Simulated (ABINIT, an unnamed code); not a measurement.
# RbBr (Fm-3m): one GW calculation in two programs, part 2 of 2

At matched settings, how closely do two programs agree for RbBr (Fm-3m)?

ABINIT 10.8.3 and the unnamed code; PBE and many-body steps on it, plane waves. Known limits of the many-body steps: not at the basis limit; no spin-orbit coupling.

So far. Step 3 (Screening, 4×4×4 mesh, 604 bands, screening to 283 eV): Local fields lower ε∞ by 17 %. Step 4 (ABINIT, norm-conserving, Godby-Needs plasmon pole): The gap on the mesh goes from 4.36 eV to 6.89 eV, a correction of +2.52 eV.

The database entry behind the starting cell differs from later determinations by our own check (about 0.5 % short), so it need not match the best structure at ambient conditions.

## (6) ABINIT, norm-conserving, contour deformation

This step: G0W0 on PBE, plane waves, norm-conserving pseudopotentials.

run.abi reads:

```
acell 3*1.0 Angstrom
rprim 
  0.000000000000 3.427000000000 3.427000000000
  3.427000000000 0.000000000000 3.427000000000
  3.427000000000 3.427000000000 -0.000000000000
ntypat 2
znucl 37 35
natom 2
typat 1 2
xred 
  0.000000000000 0.000000000000 0.000000000000
  0.500000000000 0.500000000000 0.500000000000
pp_dirpath "pseudos"
pseudos "Rb.upf, Br.upf"
ecut 19
ngkpt 4 4 4
nshiftk 1
shiftk 0 0 0
kptopt 1
chksymbreak 0
istwfk *1
occopt 1
irdwfk 1
optdriver 4
nband 604
gwcalctyp 2
ecutsigx 19
symsigma 1
nkptgw 1
kptgw 
  0.0000000000 0.0000000000 0.0000000000
bdgw 
  6 12
ecuteps 10.4
irdscr 1
gwmem 01
indata_prefix "in"
outdata_prefix "out"
tmpdata_prefix "tmp"
```

Started as:

```
$ OMP_NUM_THREADS=1 mpirun -n 4 abinit run.abi > log
```

Numbers of over 12 decimals in the logs are rounded to 6 here.

Log:

```text
.Version 10.8.3 of ABINIT. v10.8.2 released Aug 2026.

 Symmetries : space group Fm -3 m (#225); Bravais cF (face-center cubic)
[... echo of the input left out ...]
== DATASET  1 ==================================================================
-   mpi_nproc: 4, omp_nthreads: 1 (-1 if OMP is not activated)

--- !DatasetInfo
iteration_state: {dtset: 1, }
dimensions: {natom: 2, nkpt: 8, mband: 604, nsppol: 1, nspinor: 1, nspden: 1, mpw: 2180, }
cutoff_energies: {ecut:  19.0, pawecutdg:  -1.0, }
electrons: {nelect:   1.60000000E+01, charge:   0.00000000E+00, occopt:   1.00000000E+00, tsmear:   1.00000000E-02, }

 SIGMA: Calculation of the GW corrections

 Based on a program developped by R.W. Godby, V. Olevano, G. Onida, and L. Reining.
 Incorporated in ABINIT by V. Olevano, G.-M. Rignanese, and M. Torrent.
.Using double precision arithmetic ; gwpc =  8

[... cell and pseudopotentials left out ...]
--------------------------------------------------------------------------------

 ==== K-mesh for the wavefunctions ====
 Number of points in the irreducible wedge :     8
[... list of points left out ...]
 Together with 48 symmetry operations and time-reversal symmetry
 yields    64 points in the full Brillouin Zone.

 ==== Q-mesh for screening function ====
 Number of points in the irreducible wedge :     8
[... list of points left out ...]
 Together with 48 symmetry operations and time-reversal symmetry
 yields    64 points in the full Brillouin Zone.

 vcoul_init : cutoff-mode = AUXILIARY_FUNCTION
 q-points for optical limit:   1
     1)      0.000010    0.000020    0.000030
 setmesh: FFT mesh size selected  =    36x   36x   36
          total number of points  =        46656

 Number of electrons calculated from density =   16.0000; Expected =   16.0000
[...]
number of symmetry operations                      48
 number of k-points in BZ                           64
 number of q-points in BZ                           64
 number of frequencies for dSigma/dE                 9
 frequency step for dSigma/dE [eV]                0.25
 number of omega for Sigma on real axis              0
 max omega for Sigma on real axis  [eV]           0.00
 zcut for avoiding poles [eV]                     0.10

 EPSILON^-1 parameters (SCR file):
 dimension of the eps^-1 matrix on file            893
 dimension of the eps^-1 matrix used               893
 number of plane-waves for wavefunctions          2109
 number of bands                                   604
 number of q-points in IBZ                           8
 number of frequencies                              24
 number of real frequencies                         16
 number of imag frequencies                          8

 matrix elements of self-energy operator (all in [eV])

 Perturbative Calculation

--- !SelfEnergy_ee
iteration_state: {dtset: 1, }
kpoint     : [   0.000,    0.000,    0.000, ]
spin       : 1
KS_gap     :    4.364
QP_gap     :    6.790
Delta_QP_KS:    2.426
data: !SigmaeeData |
     Band     E0 <VxcDFT>   SigX SigC(E0)      Z dSigC/dE  Sig(E)    E-E0       E
        6  -1.042 -12.668 -16.491   1.408   0.793  -0.261 -14.582  -1.914  -2.956
        6   0.000   0.000   0.000   0.000   0.000   0.000   0.000   0.000   0.000
        7  -1.042 -12.668 -16.491   1.408   0.793  -0.261 -14.582  -1.914  -2.956
[...]
12   6.243  -7.381  -3.248  -2.998   0.848  -0.179  -6.418   0.962   7.206
       12   0.000   0.000   0.000  -0.000   0.000   0.000  -0.000  -0.000  -0.000

== END DATASET(S) ==============================================================
================================================================================

 -outvars: echo values of variables after computation  --------
           etotal      0.0000000000E+00
            nband         604
             nkpt           8
          spgroup         225
 [... the other variables as echoed above ...]

 Calculation completed.
```

This step gave:

- G0W0 gap on the points computed: 6.79 eV
- starting gap on the mesh: 4.364 eV
- k of the valence top: 0, 0, 0
- k of the conduction bottom: 0, 0, 0
- Z at the valence top: 0.793
- Z at the conduction bottom: 0.857
- least direct G0W0 gap on the computed points: 6.79 eV

Against G0W0 in ABINIT (4×4×4 mesh, 604 bands, screening to 283 eV, Godby-Needs plasmon pole), the gap moves by −0.098 eV.

## (7) the unnamed code, norm-conserving, Godby-Needs plasmon pole

This step: unnamed code; G0W0 on PBE, plane waves, norm-conserving pseudopotentials.

Now the one-shot GW correction: screening in the RPA, then the self-energy of the levels asked for.

input.yaml reads:

```yaml
crystal:
  lattice:
    - [0.0, 3.427, 3.427]
    - [3.427, 0.0, 3.427]
    - [3.427, 3.427, 0.0]
  atoms:
    - { symbol: Rb, position: [0.0, 0.0, 0.0] }
    - { symbol: Br, position: [0.5, 0.5, 0.5] }
kpoints:
  mp_grid: { grid: [4, 4, 4] }
hamiltonian:
  xc: pbe
  pseudopotentials: { kind: nc, accuracy: standard }
scf:
  occupations: { method: fixed }
gw:
  n_empty_bands: 596
  ecut_chi: 283.0
  qp_bands: [v2, c2]
  qp_kpoints: [[0.0, 0.0, 0.0]]
  screening: { model: godby_needs }
  pair_densities: pseudo
  plasmon_pole_fit_frequency: 16.5551
basis:
  ecutwfc: 517.02
```

Started as:

```
$ dft run input.yaml --threads 4 --pin off --max-ram 14745MiB --backend cpu --events-out ev --progress --plain --runs-dir out
```

Log:

```text
Warning: basis.ecutwfc = 517.02 eV is below the records' recommended 630 eV, and the density's cutoff is lower with it unless basis.ecutrho_ratio is high enough to keep the records' density cutoff: compare with a run at a higher cutoff
Engine: dft, aarch64-unknown-linux-gnu
Pseudopotentials: kind: nc
Pseudopotential: Rb, nc, valence charge 9, recommended cutoff 630 eV (normal), Rb.nc.paw (PseudoDojo's, or run here from an input of PseudoDojo's; its table is named by hamiltonian.pseudopotentials.accuracy)
Pseudopotential: Br, nc, valence charge 7, recommended cutoff 625.861884 eV (normal), Br.nc.paw (PseudoDojo's, or run here from an input of PseudoDojo's; its table is named by hamiltonian.pseudopotentials.accuracy)
Functional definition: PBE
  parameter kappa = 0.804
  parameter beta = 0.066725
  exchange = pbe_x(kappa = kappa, mu = beta*pi^2/3)
  correlation = pbe_c(beta = beta)
Crystal: 2 atoms, lattice volume = 80.496 Å³
Basis set: ecut = 517.02 eV, 2109 PW (Γ)
Bands: 12, of which v1, the nominal top of the filled ones, is band 8 counted from 1 (7 counted from 0)
Symmetry: 48 space group operations
Space group: Fm-3m (ITA 225), of the structure as read, at distance tolerance 4.3e-5 Å
k-points: 8 of 64
Non-local potential: Rb, projectors of the file, l = 0: 2, l = 1: 2, l = 2: 2, l = 3: 1
Non-local potential: Br, projectors of the file, l = 0: 2, l = 1: 2, l = 2: 2
Initial density: superposition of atomic densities (chi_scale 0.1, normalization cell, long waves kept (reshape's long-wave potential 0.00 eV rms))
Initial wavefunctions: pseudopotential atomic-orbital guess
Functional: x = pbe(κ = 0.804, μ = 0.219515), c = pbe(β = 0.066725)
SCF iter   1: F=—  HF=-1166.922689 eV  |F-HF|=—  |Δ(HF+E_count)|=         —  Δρ=2.80e-2  dr2=1.19e0  ethr=3.10e-3  ⟨swp⟩=5.5  Hψ=562  notcnv=0  defer=7
preconditioner: auto → none  [insulator: Δε(μ)=3.329 eV  Ē_g=13.281 eV  n_scr=14 (ndim 8)  ℏωp=15.5 eV  f_vac=0.000  ε∞_Penn≈2.4]
SCF iter   2: F=—  HF=-1166.414354 eV  |F-HF|=—  |Δ(HF+E_count)|=   5.08e-1  Δρ=6.47e-3  dr2=6.33e-2  ethr=3.10e-3  ⟨swp⟩=3.0  Hψ=257  notcnv=0  defer=8
SCF iter   3: F=—  HF=-1166.414535 eV  |F-HF|=—  |Δ(HF+E_count)|=   1.81e-4  Δρ=3.07e-3  dr2=8.74e-3  ethr=3.96e-4  ⟨swp⟩=2.6  Hψ=174  notcnv=0  defer=14
SCF iter   4: F=—  HF=-1166.420317 eV  |F-HF|=—  |Δ(HF+E_count)|=   5.78e-3  Δρ=6.79e-4  dr2=5.10e-4  ethr=5.46e-5  ⟨swp⟩=3.0  Hψ=154  notcnv=0  defer=14
SCF iter   5: F=—  HF=-1166.420962 eV  |F-HF|=—  |Δ(HF+E_count)|=   6.45e-4  Δρ=9.77e-5  dr2=6.65e-6  ethr=3.19e-6  ⟨swp⟩=2.9  Hψ=176  notcnv=0  defer=14
SCF iter   6: F=—  HF=-1166.420973 eV  |F-HF|=—  |Δ(HF+E_count)|=   1.08e-5  Δρ=2.48e-5  dr2=7.20e-7  ethr=4.15e-8  ⟨swp⟩=2.5  Hψ=196  notcnv=0  defer=14
SCF iter   7: F=-1166.420973 eV  HF=-1166.420973 eV  |F-HF|=1.54e-8  |Δ(HF+E_count)|=   2.80e-7  Δρ=4.19e-6  dr2=2.06e-8  ethr=6.25e-10  ⟨swp⟩=7.2  Hψ=566  notcnv=0
SCF 1 converged in 7 iterations: F = -1166.420973 eV  dr2 = 2.06e-8
NSCF: frozen V_eff on 8 k-points
G₀W₀ screening: q 1/8
[... further progress lines ...]
NSCF: frozen V_eff on 1 k-points
SCF converged after 7 iterations
Free energy (F): -1166.420973 eV
Harris-Foulkes:  -1166.420973 eV  (|F-HF|=1.54e-8)
Internal energy: -1166.420973 eV  (E = F + TS)
E sigma→0 (E₀):  -1166.420973 eV
Fermi energy:    1.268663 eV
--- Per-component energies (eV) ---
  E_band       = -106.436946
  E_kinetic    = 318.322124
  E_local      = -614.899171  (includes V_loc(G=0)·N_el)
  E_nonlocal   = 32.384121
  E_hartree    = 200.695475
  E_xc         = -332.584072
  E_vxc        = -243.633250  (∫ρ·V_xc dr)
  E_ewald      = -770.339449
  E_smearing   = -0.000000  (= −TS)
  E_closure    = 0.000000  (closes the sum)
  Σ components = -1166.420973   (vs F -1166.420973, Δ=0.00e0)
--- Band table (eV; the first three rows and the last of 8) ---
  k-point 0: bands = [... 4 lower, -7.2251, 1.2687, 1.2687, 1.2687, 5.6332, 8.5550, 8.5550, 8.5550]
  k-point 1: bands = [... 4 lower, -7.2015, 0.7091, 1.0841, 1.0841, 6.9017, 8.4216, 9.2759, 9.2759]
  k-point 2: bands = [... 4 lower, -7.1781, 0.2821, 0.9150, 0.9150, 8.0849, 8.9900, 10.7630, 10.7630]
  k-point 7: bands = [... 4 lower, -7.2076, 0.7771, 0.9217, 0.9217, 8.3546, 8.3546, 9.5358, 9.8894]
--- G₀W₀: ω_p = 16.5551 eV, 64 q-points, 596 empty bands' worth ---
  eigenvalues of the whole cell's RPA ε∞ on this k-mesh (on a slab, of 1 + 4πα/V) = 2.3580, 2.3580, 2.3580; static W/v taken at q = 0 is 0.424082
  GN-PPA: 11477568/48406495 pairs with Re ω̃² < 0 across q-mesh
  bands read: the sum over 604 bands ends inside a degenerate multiplet in 2 slots, whose members it reads at an even weight; the widest, k=3: bands 604 to 605 (counted from 1) at 1/2 each
    ik  band        ε_KS         Σx   Σc(E_QP)       V_xc       Z   E_QP_lin       E_QP  E_QP is
     0     7      1.2687   -16.5852     1.8914   -12.6676  0.8101    -0.7905    -0.7575  root
     0     8      1.2687   -16.5852     1.8914   -12.6676  0.8101    -0.7905    -0.7575  root
     0     9      5.6332    -2.8934    -2.9959    -6.3748  0.8664     6.1199     6.1186  root
     0    10      8.5550    -3.2487    -3.1992    -7.3801  0.8609     9.4930     9.4872  root
```

Run time: 54 s. Hardware: 4 threads; peak memory 2.4 GiB.

Numbers from this step:

```yaml
g0w0_gap_on_the_points_computed: 6.876 eV
starting_gap_on_the_mesh: 4.365 eV
z_at_the_valence_top: 0.8101
z_at_the_conduction_bottom: 0.8664
k_of_the_valence_top: 0, 0, 0
k_of_the_conduction_bottom: 0, 0, 0
gap_by_the_linearised_equation: 6.910 eV
```

Against G0W0 in ABINIT (4×4×4 mesh, 604 bands, screening to 283 eV, Godby-Needs plasmon pole), the gap moves by −0.012 eV.

## (8) the unnamed code, PAW, contour deformation

This step: G0W0 on PBE, plane waves, PAW.

input.yaml, the sections that differ from step 7:

```yaml
hamiltonian:
  xc: pbe
gw:
  n_empty_bands: 596
  ecut_chi: 283.0
  qp_bands: [v2, c2]
  qp_kpoints: [[0.0, 0.0, 0.0]]
  screening: { model: contour_deformation }
# crystal, kpoints, scf: as in step 7
# basis: removed
```

Log:

```text
[...]
Crystal: 2 atoms, lattice volume = 80.496 Å³
Basis set: ecut = 420 eV, 1591 PW (Γ)
Bands: 12, of which v1, the nominal top of the filled ones, is band 8 counted from 1 (7 counted from 0)
Symmetry: 48 space group operations
[...]
k-points: 8 of 64
[...]
SCF iter   1: F=—  HF=-6054.052895 eV  |F-HF|=—  |Δ(HF+E_count)|=         —  Δρ=2.36e-4  dr2=7.17e-5  ethr=1.77e-3  ⟨swp⟩=6.2  Hψ=553  notcnv=0  defer=13
[...]
SCF iter   6: F=-6054.053151 eV  HF=-6054.053151 eV  |F-HF|=9.09e-13  |Δ(HF+E_count)|=   1.16e-9  Δρ=3.28e-8  dr2=6.88e-13  ethr=1.00e-12  ⟨swp⟩=6.2  Hψ=511  notcnv=0
SCF 1 converged in 6 iterations: F = -6054.053151 eV  dr2 = 6.88e-13
[...]
NSCF: frozen V_eff on 8 k-points
G₀W₀ screening: q 1/8
[... further progress lines ...]
[...]
SCF converged after 6 iterations
Free energy (F): -6054.053151 eV
[...]
Internal energy: -6054.053151 eV  (E = F + TS)
E sigma→0 (E₀):  -6054.053151 eV
Fermi energy:    1.220170 eV
[...]
--- Band table (eV; the first three rows and the last of 8) ---
  k-point 0: bands = [... 4 lower, -7.2698, 1.2202, 1.2202, 1.2202, 5.5847, 8.5027, 8.5027, 8.5027]
  k-point 1: bands = [... 4 lower, -7.2457, 0.6604, 1.0356, 1.0356, 6.8535, 8.3697, 9.2233, 9.2233]
  k-point 2: bands = [... 4 lower, -7.2220, 0.2330, 0.8662, 0.8662, 8.0351, 8.9402, 10.7098, 10.7098]
  k-point 7: bands = [... 4 lower, -7.2512, 0.7284, 0.8735, 0.8735, 8.3030, 8.3030, 9.4865, 9.8402]
--- G₀W₀: contour deformation, 6 samples at zero and on the imaginary axis and 2 off it, 64 q-points, 596 empty bands' worth ---
[...]
0     7      1.2202   -19.3649     1.8400   -15.4508  0.8015    -0.9163    -0.8540  root
     0     8      1.2202   -19.3649     1.8400   -15.4508  0.8015    -0.9163    -0.8540  root
     0     9      5.5847    -4.1559    -3.0078    -7.6705  0.8622     6.0934     6.0914  root
     0    10      8.5027    -3.7891    -3.2760    -7.9454  0.8536     9.3905     9.3830  root
```

It took 1.9 min on 4 threads; peak memory 1.2 GiB; 7.4 min of CPU time.

Numbers from this step:

```yaml
g0w0_gap_on_the_points_computed: 6.945 eV
starting_gap_on_the_mesh: 4.364 eV
z_at_the_valence_top: 0.8015
z_at_the_conduction_bottom: 0.8622
k_of_the_valence_top: 0, 0, 0
k_of_the_conduction_bottom: 0, 0, 0
gap_by_the_linearised_equation: 7.010 eV
```

Against G0W0 in ABINIT (4×4×4 mesh, 604 bands, screening to 283 eV, contour deformation), the gap moves by +0.155 eV.

## (9) the unnamed code, norm-conserving, contour deformation

This step: G0W0 on PBE, plane waves, norm-conserving pseudopotentials.

input.yaml: that of step 8 with these lines changed.

```diff
@@ -12,2 +12,3 @@
   xc: pbe
+  pseudopotentials: { kind: nc, accuracy: standard }
 scf:
@@ -20 +21,4 @@
   screening: { model: contour_deformation }
+  pair_densities: pseudo
+basis:
+  ecutwfc: 517.02
```

Log:

```text
[...]
Crystal: 2 atoms, lattice volume = 80.496 Å³
Basis set: ecut = 517.02 eV, 2109 PW (Γ)
Bands: 12, of which v1, the nominal top of the filled ones, is band 8 counted from 1 (7 counted from 0)
Symmetry: 48 space group operations
[...]
k-points: 8 of 64
[...]
k-point 7: bands = [... 4 lower, -7.2076, 0.7771, 0.9217, 0.9217, 8.3546, 8.3546, 9.5358, 9.8894]
[...]
0     7      1.2687   -16.5852     1.8377   -12.6676  0.8003    -0.8738    -0.8112  root
     0     8      1.2687   -16.5852     1.8377   -12.6676  0.8003    -0.8738    -0.8112  root
     0     9      5.6332    -2.8934    -3.0323    -6.3748  0.8619     6.0837     6.0822  root
     0    10      8.5550    -3.2487    -3.2529    -7.3801  0.8535     9.4409     9.4335  root
[key lines of the parts left out:]
SCF converged after 7 iterations
Free energy (F): -1166.420973 eV
Fermi energy:    1.268663 eV
```

The job ended after 95 s (4 threads; peak memory 1.8 GiB).

Numbers from this step:

- G0W0 gap on the points computed: 6.893 eV
- starting gap on the mesh: 4.365 eV
- k of the valence top: 0, 0, 0
- k of the conduction bottom: 0, 0, 0
- gap by the linearised equation: 6.958 eV

Against G0W0 in ABINIT (4×4×4 mesh, 604 bands, screening to 283 eV, contour deformation), the gap moves by +0.103 eV.

## (10) Side by side

Times are wall times on the hardware named with each run, good to a factor of about two. A run's time includes the screening step that it read.

| run | mesh | bands | screening cutoff (eV) | DFT gap (eV) | gap on the mesh (eV) | direct (eV) | ε∞ used | time |
| --- | --- | --- | --- | --- | --- | --- | --- | --- |
| ABINIT, norm-conserving, Godby-Needs plasmon pole | 4×4×4 | 604 | 283 | 4.364 | 6.888 | 6.888 | 2.37 | - |
| ABINIT, norm-conserving, contour deformation | 4×4×4 | 604 | 283 | 4.364 | 6.790 | 6.790 | 2.39 | - |
| unnamed code, norm-conserving, Godby-Needs plasmon pole | 4×4×4 | 604 | 283 | 4.365 | 6.876 | - | 2.36 | 54 s |
| unnamed code, PAW, contour deformation | 4×4×4 | 604 | 283 | 4.364 | 6.945 | - | 2.36 | 1.9 min |
| unnamed code, norm-conserving, contour deformation | 4×4×4 | 604 | 283 | 4.365 | 6.893 | - | 2.36 | 95 s |

## (11) Summary of results

| Quantity | Value |
| --- | --- |
| ABINIT, norm-conserving, Godby-Needs plasmon pole | 6.888 eV |
| ABINIT, norm-conserving, contour deformation | 6.790 eV |
| unnamed code, norm-conserving, Godby-Needs plasmon pole | 6.876 eV |
| unnamed code, PAW, contour deformation | 6.945 eV |
| unnamed code, norm-conserving, contour deformation | 6.893 eV |
| known limits | not at the basis limit; no spin-orbit coupling |

What this shows: unnamed code, norm-conserving, Godby-Needs plasmon pole lies −0.012 eV from ABINIT, norm-conserving, Godby-Needs plasmon pole; the starts differ by +0.001 eV and the shifts by −0.013 eV. The unnamed code solves the quasiparticle equation for its root while ABINIT linearises it; linearised, the unnamed code gives 6.910 eV, +0.022 eV from ABINIT. The unnamed code, PAW, contour deformation lies +0.155 eV from ABINIT, norm-conserving, contour deformation; the starts differ by +0.001 eV and the shifts by +0.154 eV. The unnamed code solves the quasiparticle equation for its root while ABINIT linearises it; linearised, the unnamed code gives 7.010 eV, +0.220 eV from ABINIT. The unnamed code, norm-conserving, contour deformation lies +0.103 eV from ABINIT, norm-conserving, contour deformation; the starts differ by +0.001 eV and the shifts by +0.103 eV. The unnamed code solves the quasiparticle equation for its root while ABINIT linearises it; linearised, the unnamed code gives 6.958 eV, +0.168 eV from ABINIT. Rows with PAW differ in potentials and in the treatment of core-valence exchange; only pairs with norm-conserving files and the same frequency model test the programs themselves. The unnamed code builds its density on the GW mesh itself and its time holds the whole chain; ABINIT read a density from a denser mesh. Bands and cutoff are finite, so the gap is not at the basis limit. The miss can reach some tenths of an eV and take either sign; the mesh is an error of its own. In the G0W0 runs levels were corrected at 1 k point alone, so a gap called «on the mesh» is the least over those, and an edge elsewhere would be missed. The many-body steps are scalar-relativistic: spin-orbit coupling is not in them.

[Paths, hosts, dates, memory and timing lines, banners, echoed tables and standing remarks are left out of the program output.]

[Logs are printed without paths, hosts, clocks, repeated set-up lines and the standing remarks that a program may print on its own settings, such as how far it seeks lower states.]

[Runs of the session that timed out or met a known fault of the program may be left out.]

[Hosts, paths, dates, database ids (printed as entryN), source tags and the programs' standing remarks are cut or masked in the printed files.]

[G0W0 gaps are taken among the corrected bands and points alone; a level outside them can change the order at an edge.]

[Where the unnamed code stands beside ABINIT at settings called matched, ABINIT's density can come from a denser mesh and the files from another edition; pairs whose starting gaps differed by over 0.03 eV were left out, so agreement reads better than it is.]
